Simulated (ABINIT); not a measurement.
# InP (F-43m): G0W0 with ABINIT, start to end, part 2 of 3

How does a plane-wave GW calculation on InP (F-43m) run from the first input to the gap?

ABINIT 10.8.3; PBE and many-body steps on it, plane waves. Known limits of the many-body steps: not at the basis limit; mesh may overstate the screening; no spin-orbit coupling; coarse k mesh.

So far. Step 2 (Ground state): The gap is direct, at Γ.

The database entry behind the starting cell differs from later determinations by our own check (0.1 to 0.3 % short, probably kX units), so it need not match the best structure at ambient conditions.

**3. Bands along the symmetry lines**

Level of this step: DFT, PBE, plane waves, norm-conserving pseudopotentials (ABINIT).

The cheap functional maps the bands first; the places of the edges decide which points the dearer methods must see.

Input file run.abi:

```
acell 3*1.0 Angstrom
rprim 
  0.000000000000 2.930500000000 2.930500000000
  2.930500000000 -0.000000000000 2.930500000000
  2.930500000000 2.930500000000 0.000000000000
ntypat 2
znucl 49 15
natom 2
typat 1 2
xred 
  0.000000000000 0.000000000000 0.000000000000
  0.250000000000 0.250000000000 0.250000000000
pp_dirpath "pseudos"
pseudos "In.upf, P.upf"
ecut 33
iscf -2
irdden 1
kptopt 0
nkpt 50
kpt 
  0.00000000 0.00000000 0.00000000
  -0.06250000 -0.06250000 0.00000000
  -0.12500000 -0.12500000 0.00000000
  -0.18750000 -0.18750000 0.00000000
  -0.25000000 -0.25000000 0.00000000
  -0.31250000 -0.31250000 0.00000000
  -0.37500000 -0.37500000 0.00000000
  -0.43750000 -0.43750000 0.00000000
  -0.50000000 -0.50000000 0.00000000
  -0.48437500 -0.48437500 0.03125000
  -0.46875000 -0.46875000 0.06250000
  -0.45312500 -0.45312500 0.09375000
  -0.43750000 -0.43750000 0.12500000
  -0.42187500 -0.42187500 0.15625000
  -0.40625000 -0.40625000 0.18750000
  -0.39062500 -0.39062500 0.21875000
  -0.37500000 -0.37500000 0.25000000
  -0.37500000 0.00000000 0.37500000
  -0.32812500 0.00000000 0.32812500
  -0.28125000 0.00000000 0.28125000
  -0.23437500 0.00000000 0.23437500
  -0.18750000 0.00000000 0.18750000
  -0.14062500 0.00000000 0.14062500
  -0.09375000 0.00000000 0.09375000
  -0.04687500 0.00000000 0.04687500
  0.00000000 0.00000000 0.00000000
  0.00000000 0.00000000 0.06250000
  0.00000000 0.00000000 0.12500000
  0.00000000 0.00000000 0.18750000
  0.00000000 0.00000000 0.25000000
  0.00000000 0.00000000 0.31250000
  0.00000000 0.00000000 0.37500000
  0.00000000 0.00000000 0.43750000
  -0.00000000 -0.00000000 0.50000000
  -0.06250000 -0.03125000 0.46875000
  -0.12500000 -0.06250000 0.43750000
  -0.18750000 -0.09375000 0.40625000
  -0.25000000 -0.12500000 0.37500000
  -0.31250000 -0.15625000 0.34375000
  -0.37500000 -0.18750000 0.31250000
  -0.43750000 -0.21875000 0.28125000
  -0.50000000 -0.25000000 0.25000000
  -0.50000000 -0.28125000 0.21875000
  -0.50000000 -0.31250000 0.18750000
  -0.50000000 -0.34375000 0.15625000
  -0.50000000 -0.37500000 0.12500000
  -0.50000000 -0.40625000 0.09375000
  -0.50000000 -0.43750000 0.06250000
  -0.50000000 -0.46875000 0.03125000
  -0.50000000 -0.50000000 0.00000000
istwfk *1
nband 20
nbdbuf 2
tolwfr 1e-08
nstep 40
prtwf 0
prtvol 0
indata_prefix "in"
outdata_prefix "out"
tmpdata_prefix "tmp"
```

Command:

```sh
OMP_NUM_THREADS=1 mpirun -n 8 abinit run.abi > log
```

Numbers of over 12 decimals in the logs are rounded to 6 here.

What it wrote:

```text
.Version 10.8.3 of ABINIT. v10.8.2 released Aug 2026.

 Symmetries : space group F-4 3 m (#216); Bravais cF (face-center cubic)
[... echo of the input left out ...]
== DATASET  1 ==================================================================
-   mpi_nproc: 8, omp_nthreads: 1 (-1 if OMP is not activated)

--- !DatasetInfo
iteration_state: {dtset: 1, }
dimensions: {natom: 2, nkpt: 50, mband: 20, nsppol: 1, nspinor: 1, nspden: 1, mpw: 3119, }
cutoff_energies: {ecut:  33.0, pawecutdg:  -1.0, }
electrons: {nelect:   2.60000000E+01, charge:   0.00000000E+00, occopt:   1.00000000E+00, tsmear:   1.00000000E-02, }

 Real(R)+Recip(G) space primitive vectors, cartesian coordinates (Bohr,Bohr^-1):
 R(1)=  0.0000000  5.5378424  5.5378424  G(1)= -0.0902879  0.0902879  0.0902879
 R(2)=  5.5378424  0.0000000  5.5378424  G(2)=  0.0902879 -0.0902879  0.0902879
 R(3)=  5.5378424  5.5378424  0.0000000  G(3)=  0.0902879  0.0902879 -0.0902879
 Unit cell volume ucvol=  3.3966576E+02 bohr^3
 Angles (23,13,12)=  6.00000000E+01  6.00000000E+01  6.00000000E+01 degrees

 getcut: wavevector=  0.0000  0.0000  0.0000  ngfft=  45  45  45
         ecut(hartree)=     33.000   => boxcut(ratio)=   2.17258

--- Pseudopotential description ------------------------------------------------
- In Generated using ONCVPSP code by D. R. Hamann
- 49.00000  21.00000  171031                  znucl, zion, pspdat
12 -101130 2 -1 1964                          pspcod,pspxc,lmax,lloc,mmax
     nproj     2     2     2
  pspatm : epsatm=   33.77322108
         --- l  ekb(1:nproj) -->
             0    8.444792   -0.551410
             1    2.489821   -1.164509
             2   -3.311344   -0.947824
 pspatm: atomic psp has been read  and splines computed

- P Generated using ONCVPSP code by D. R. Hamann
- 15.00000   5.00000  171031                  znucl, zion, pspdat
12 -101130 2 -1 1298                          pspcod,pspxc,lmax,lloc,mmax
     nproj     2     2     2
  pspatm : epsatm=    8.05910421
         --- l  ekb(1:nproj) -->
[...]
pspatm: atomic psp has been read  and splines computed

--------------------------------------------------------------------------------

================================================================================
 prteigrs : about to open file out_EIG
 Non-SCF case, kpt    1 (  0.00000  0.00000  0.00000), residuals and eigenvalues=
  3.14E-09  2.81E-09  4.32E-09  5.14E-09  1.69E-09  2.55E-09  5.68E-09  1.28E-09
  3.64E-09  8.96E-10  2.51E-09  6.28E-09  8.37E-09  5.66E-09  1.97E-09  5.67E-09
  8.03E-09  4.11E-09  6.19E-09  2.65E-07
 -4.0459E+00 -2.5199E+00 -2.5199E+00 -2.5199E+00 -3.3970E-01 -3.3970E-01
 -3.3970E-01 -3.3420E-01 -3.3420E-01 -2.4085E-01  1.8244E-01  1.8244E-01
  1.8244E-01  2.0849E-01  3.3265E-01  3.3265E-01  3.3265E-01  4.9824E-01
  5.2838E-01  5.2838E-01
 Non-SCF case, kpt    2 ( -0.06250 -0.06250  0.00000), residuals and eigenvalues=
[...]
5.1127E-01  5.2973E-01
 Non-SCF case, kpt    3 ( -0.12500 -0.12500  0.00000), residuals and eigenvalues=
[...]
5.04E-09  5.62E-09  1.08E-06  3.63E-07
[...]
5.3373E-01  5.4203E-01
[...]
Non-SCF case, kpt   49 ( -0.50000 -0.46875  0.03125), residuals and eigenvalues=
[...]
5.8135E-01  6.1672E-01
 Non-SCF case, kpt   50 ( -0.50000 -0.50000  0.00000), residuals and eigenvalues=
[...]
-3.3583E-01 -3.3583E-01 -3.3284E-01 -1.5354E-01 -2.8881E-02  9.7175E-02
  9.7175E-02  2.4712E-01  2.6577E-01  5.2156E-01  5.3465E-01  5.3465E-01
  5.7856E-01  6.1605E-01

--- !ResultsGS
iteration_state: {dtset: 1, }
comment   : Summary of ground state results
lattice_vectors:
- [  0.0000000,   5.5378424,   5.5378424, ]
- [  5.5378424,  -0.0000000,   5.5378424, ]
- [  5.5378424,   5.5378424,   0.0000000, ]
lattice_lengths: [   7.83169,    7.83169,    7.83169, ]
lattice_angles: [ 60.000,  60.000,  60.000, ] # degrees, (23, 13, 12)
lattice_volume:   3.3966576E+02
convergence: {deltae:  0.000E+00, res2:  0.000E+00, residm:  9.979E-09, diffor:  0.000E+00, }
etotal    :  -2.06381794E+02
entropy   :   0.00000000E+00
fermie    :   1.82435607E-01
cartesian_stress_tensor: null
pressure_GPa: null
xred      :
- [  0.0000E+00,   0.0000E+00,   0.0000E+00, In]
- [  2.5000E-01,   2.5000E-01,   2.5000E-01,  P]
cartesian_forces: null
force_length_stats: {min: null, max: null, mean: null, }

 Integrated electronic density in atomic spheres:
 ------------------------------------------------
 Atom  Sphere_radius  Integrated_density
[...]
================================================================================

 ----iterations are completed or convergence reached----

 Mean square residual over all n,k,spin=   48.102E-10; max=  99.791E-10
 reduced coordinates (array xred) for    2 atoms
       0.000000000000      0.000000000000      0.000000000000
       0.250000000000      0.250000000000      0.250000000000

 cartesian coordinates (angstrom) at end:
[...]
length scales=  1.889726125908  1.889726125908  1.889726125908 bohr
              =  1.000000000000  1.000000000000  1.000000000000 angstroms
 prteigrs : about to open file out_EIG
 Eigenvalues (hartree) for nkpt=  50  k points:
 kpt#   1, nband= 20, wtk=  1.00000, kpt=  0.0000  0.0000  0.0000 (reduced coord)
[...]
kpt#   2, nband= 20, wtk=  1.00000, kpt= -0.0625 -0.0625  0.0000 (reduced coord)
[...]
kpt#   3, nband= 20, wtk=  1.00000, kpt= -0.1250 -0.1250  0.0000 (reduced coord)
[...]
kpt#  49, nband= 20, wtk=  1.00000, kpt= -0.5000 -0.4687  0.0313 (reduced coord)
[...]
0.52716    0.53876    0.58135    0.61672
 kpt#  50, nband= 20, wtk=  1.00000, kpt= -0.5000 -0.5000  0.0000 (reduced coord)
  -4.04589   -2.51988   -2.51988   -2.51988   -0.34635   -0.33597   -0.33583   -0.33583
  -0.33284   -0.15354   -0.02888    0.09718    0.09718    0.24712    0.26577    0.52156
   0.53465    0.53465    0.57856    0.61605

== END DATASET(S) ==============================================================
================================================================================

 -outvars: echo values of variables after computation  --------
            nband          20
             nkpt          50
          spgroup         216
 [... the other variables as echoed above ...]

 Calculation completed.
```

Run time: 6.9 s. Hardware: 8 MPI ranks of INTEL XEON PLATINUM 8581C at 2.30GHz (Emerald Rapids), shared host; peak memory 0.6 GiB; 53 s of CPU time.

This step gave:

```
gap                        : 0.7089 eV
k of the valence top       : 0, 0, 0
k of the conduction bottom : 0, 0, 0
least direct gap           : 0.7089 eV
```

The gap is 0.709 eV, as in the run before at this level.

Electronic bands along the path, in eV, zero at the top of the highest filled band:

```
    point  band 10  band 11  band 12  band 13  band 14  band 15  band 16  band 17
        Γ   -11.52     0.00     0.00     0.00     0.71     4.09     4.09     4.09
  halfway   -10.62    -3.34    -1.41    -1.41     2.49     3.13     6.38     6.38
        X    -9.14    -5.75    -2.32    -2.32     1.76     2.27     9.23     9.58
  halfway    -9.13    -5.71    -2.75    -2.22     2.04     2.88     8.40     8.71
        U    -9.15    -5.61    -3.30    -1.94     2.36     4.39     7.51     7.55
jump to K    -9.15    -5.61    -3.30    -1.94     2.36     4.39     7.51     7.55
  halfway   -10.53    -3.80    -2.01    -0.57     2.84     4.69     4.99     5.22
        Γ   -11.52     0.00     0.00     0.00     0.71     4.09     4.09     4.09
  halfway   -10.84    -3.44    -0.56    -0.56     1.79     4.79     4.79     5.33
        L    -9.80    -5.73    -0.97    -0.97     1.50     4.80     4.80     7.12
  halfway    -9.48    -5.54    -2.69    -1.63     3.17     4.18     5.88     7.23
        W    -9.06    -5.60    -2.95    -2.91     4.29     4.38     5.57     6.21
  halfway    -9.10    -5.68    -2.65    -2.64     2.69     3.10     7.66     7.75
        X    -9.14    -5.75    -2.32    -2.32     1.76     2.27     9.23     9.58
```

The electronic bands as a text plot (rows in eV, shown from -8.0 to 6.7 only):

```
    6.4 |     ++            ++                 +         ++++
    5.8 |    +              ++               ++      ++++ ++
    5.2 |                  ++++++++         +     +++    +
    4.6 | +++             +     ++++++   +++++++++++++  +++
    4.0 |++              +       ++++++++++           ++++ ++
    3.3 |  ++ ++        +                             ++    ++
    2.7 |    ++++++    +   ++++++++                  +       +++
    2.1 |  ++   +++++++++++        ++      +        +         +++
    1.5 | +        +++               +   ++ ++++++++
    0.9 |+                            +++
    0.3 |*                           ***
   -0.3 | ***                   ******  *****
   -1.0 | *  *                **   ***       ********
   -1.6 |  ** ****         ***   ****    **         ***
   -2.2 |    *    *********     *                    * **      **
   -2.8 |              **     ** **        *          ** ******
   -3.4 |     **         *****              *           **
   -4.0 |       **              *            **
   -4.6 |                     **
   -5.2 |         ***      ***                 **     ***
   -5.9 |            ******                      *****   ********
   -6.5 |
   -7.1 |
   -7.7 |
         Γ           X  U|K            Γ         L        W     X
```

**4. Empty states on the mesh, 4×4×4 mesh, 102 bands**

The sums over transitions need many empty states on a uniform mesh; this step solves for them.

Input file run.abi:

```
acell 3*1.0 Angstrom
rprim 
  0.000000000000 2.930500000000 2.930500000000
  2.930500000000 -0.000000000000 2.930500000000
  2.930500000000 2.930500000000 0.000000000000
ntypat 2
znucl 49 15
natom 2
typat 1 2
xred 
  0.000000000000 0.000000000000 0.000000000000
  0.250000000000 0.250000000000 0.250000000000
pp_dirpath "pseudos"
pseudos "In.upf, P.upf"
ecut 33
ngkpt 4 4 4
nshiftk 1
shiftk 0 0 0
kptopt 1
chksymbreak 0
irdden 1
istwfk *1
nband 102
prtvol 0
optdriver 6
gwr_task "HDIAGO"
paral_kgb 0
occopt 1
indata_prefix "in"
outdata_prefix "out"
tmpdata_prefix "tmp"
```

What it wrote:

```text
[banner, memory and clock lines left out]
.Version 10.8.3 of ABINIT. v10.8.2 released Aug 2026.

 Symmetries : space group F-4 3 m (#216); Bravais cF (face-center cubic)
[... echo of the input left out ...]
== DATASET  1 ==================================================================
-   mpi_nproc: 8, omp_nthreads: 1 (-1 if OMP is not activated)

--- !DatasetInfo
iteration_state: {dtset: 1, }
dimensions: {natom: 2, nkpt: 8, mband: 102, nsppol: 1, nspinor: 1, nspden: 1, mpw: 3119, }
cutoff_energies: {ecut:  33.0, pawecutdg:  -1.0, }
electrons: {nelect:   2.60000000E+01, charge:   0.00000000E+00, occopt:   1.00000000E+00, tsmear:   1.00000000E-02, }

.Using double precision arithmetic; gwpc =  8

- Reading GS density from: in_DEN

--- Pseudopotential description ------------------------------------------------
- In Generated using ONCVPSP code by D. R. Hamann
- 49.00000  21.00000  171031                  znucl, zion, pspdat
12 -101130 2 -1 1964                          pspcod,pspxc,lmax,lloc,mmax
     nproj     2     2     2
  pspatm : epsatm=   33.77322108
         --- l  ekb(1:nproj) -->
             0    8.444792   -0.551410
             1    2.489821   -1.164509
             2   -3.311344   -0.947824
 pspatm: atomic psp has been read  and splines computed

- P Generated using ONCVPSP code by D. R. Hamann
- 15.00000   5.00000  171031                  znucl, zion, pspdat
12 -101130 2 -1 1298                          pspcod,pspxc,lmax,lloc,mmax
     nproj     2     2     2
  pspatm : epsatm=    8.05910421
         --- l  ekb(1:nproj) -->
             0    6.598722    1.052341
             1    3.369366    0.884600
             2   -3.154982   -0.827415
 pspatm: atomic psp has been read  and splines computed

   1.08764046E+03                                ecore*ucvol(ha*bohr**3)

 Total charge density [el/Bohr^3]
)     Maximum=    2.8178E+00  at reduced coord.    0.0222    0.0667    0.9111
)     Minimum=    2.0063E-03  at reduced coord.    0.5111    0.4889    0.4889
   Integrated=    2.6000E+01

 === KS gaps after direct diagonalization ===
 Direct band gap semiconductor
 Fundamental gap:     0.709 (eV)
   VBM:     4.964 (eV) at k: [ 0.0000E+00,  0.0000E+00,  0.0000E+00]
   CBM:     5.673 (eV) at k: [ 0.0000E+00,  0.0000E+00,  0.0000E+00]
 Direct gap:         0.709 (eV) at k: [ 0.0000E+00,  0.0000E+00,  0.0000E+00]

== END DATASET(S) ==============================================================

 -outvars: echo values of variables after computation  --------
           etotal      0.0000000000E+00
            nband         102
             nkpt           8
          spgroup         216
 [... the other variables as echoed above ...]

 Calculation completed.
```

It took 15 s on 8 MPI ranks; peak memory 4.6 GiB.

This step gave:

- gap: 0.7091 eV
- k of the valence top: 0, 0, 0
- k of the conduction bottom: 0, 0, 0
- least direct gap: 0.7091 eV
- k points computed: 8
- lowest point of the top converged band, above the valence top: 69.6771 eV

On this mesh the gap is 0.709 eV.

**5. Screening, 4×4×4 mesh, 94 bands, screening to 136.1 eV**

The RPA dielectric matrix is built and inverted for each q.

This step: RPA screening on PBE, plane waves, norm-conserving pseudopotentials.

run.abi: that of step 4 with these lines changed.

```diff
@@ -20,10 +20,11 @@
 chksymbreak 0
-irdden 1
 istwfk *1
-nband 102
-prtvol 0
-optdriver 6
-gwr_task "HDIAGO"
-paral_kgb 0
 occopt 1
+irdwfk 1
+optdriver 3
+nband 94
+ecuteps 5
+inclvkb 2
+awtr 1
+symchi 1
 indata_prefix "in"
```

What it wrote:

```text
.Version 10.8.3 of ABINIT. v10.8.2 released Aug 2026.

 Symmetries : space group F-4 3 m (#216); Bravais cF (face-center cubic)
[... echo of the input left out ...]
== DATASET  1 ==================================================================
-   mpi_nproc: 8, omp_nthreads: 1 (-1 if OMP is not activated)

--- !DatasetInfo
iteration_state: {dtset: 1, }
dimensions: {natom: 2, nkpt: 8, mband: 94, nsppol: 1, nspinor: 1, nspden: 1, mpw: 3119, }
cutoff_energies: {ecut:  33.0, pawecutdg:  -1.0, }
electrons: {nelect:   2.60000000E+01, charge:   0.00000000E+00, occopt:   1.00000000E+00, tsmear:   1.00000000E-02, }

 SCREENING: Calculation of the susceptibility and dielectric matrices

 Based on a program developped by R.W. Godby, V. Olevano, G. Onida, and L. Reining.
 Incorporated in ABINIT by V. Olevano, G.-M. Rignanese, and M. Torrent.
.Using double precision arithmetic ; gwpc =  8

[... cell and pseudopotentials left out ...]
--------------------------------------------------------------------------------

 ==== K-mesh for the wavefunctions ====
 Number of points in the irreducible wedge :     8
[... list of points left out ...]
 Together with 24 symmetry operations and time-reversal symmetry
 yields    64 points in the full Brillouin Zone.

 ==== Q-mesh for the screening function ====
 Number of points in the irreducible wedge :     8
[... list of points left out ...]
 Together with 24 symmetry operations and time-reversal symmetry
 yields    64 points in the full Brillouin Zone.

 setmesh: FFT mesh size selected  =    27x   27x   27
          total number of points  =        19683

 vcoul_init : cutoff-mode = AUXILIARY_FUNCTION
 q-points for optical limit:   1
     1)      0.000010    0.000020    0.000030

- screening: taking advantage of time-reversal symmetry
- Maximum band index for partially occupied states nbvw = 13
- Remaining bands to be divided among processors   nbcw = 81
- Number of bands treated by each node ~10

 Number of electrons calculated from density =   26.0000; Expected =   26.0000
 average of density, n =  0.076546
 r_s =    1.4610
 omega_plasma =   26.6880 [eV]

 calculating chi0 at frequencies [eV] :
  1    0.000000E+00    0.000000E+00
  2    0.000000E+00    2.668802E+01

--------------------------------------------------------------------------------
  q-point number  1        q = ( 0.000000, 0.000000, 0.000000) [r.l.u.]
--------------------------------------------------------------------------------
[... chi0 elements left out ...]
 For q-point:  0.000010 0.000020 0.000030
  dielectric constant =  44.4391
  dielectric constant without local fields =  46.9288

  Average fulfillment of the sum rule on Im[epsilon] for q-point    1 :     57.35  [%]
[... wings left out ...]
  q-point number  2        q = ( 0.250000, 0.000000, 0.000000) [r.l.u.]
--------------------------------------------------------------------------------
[... chi0 elements left out ...]
  Average fulfillment of the sum rule on Im[epsilon] for q-point    2 :     69.90  [%]

 [... 6 further q-points ...]
```

The job ended after 8.9 s (8 MPI ranks; peak memory 1.2 GiB; 69 s of CPU time).

This step gave:

```yaml
eps_infinity_with_local_fields_on_this_mesh_along_the_program_s_q_direction: 44.44
the_same_without_local_fields: 46.93
plasma_frequency: 26.69 eV
plane_waves_in_the_screening_matrix: 169
```

Local fields lower ε∞ by 5 %. On a Γ-centred mesh this coarse the value itself is usually too large, while a short band sum pulls it down.

(Continued in part 3 of 3.)

[Paths, hosts, dates, memory and timing lines, banners, echoed tables and standing remarks are left out of the program output.]

[Logs are printed without paths, hosts, clocks, repeated set-up lines and the standing remarks that a program may print on its own settings, such as how far it seeks lower states.]

[Runs of the session that timed out or met a known fault of the program may be left out.]

[Hosts, paths, dates, database ids (printed as entryN), source tags and the programs' standing remarks are cut or masked in the printed files.]

[G0W0 gaps are taken among the corrected bands and points alone; a level outside them can change the order at an edge.]

[Where the unnamed code stands beside ABINIT at settings called matched, ABINIT's density can come from a denser mesh and the files from another edition; pairs whose starting gaps differed by over 0.03 eV were left out, so agreement reads better than it is.]
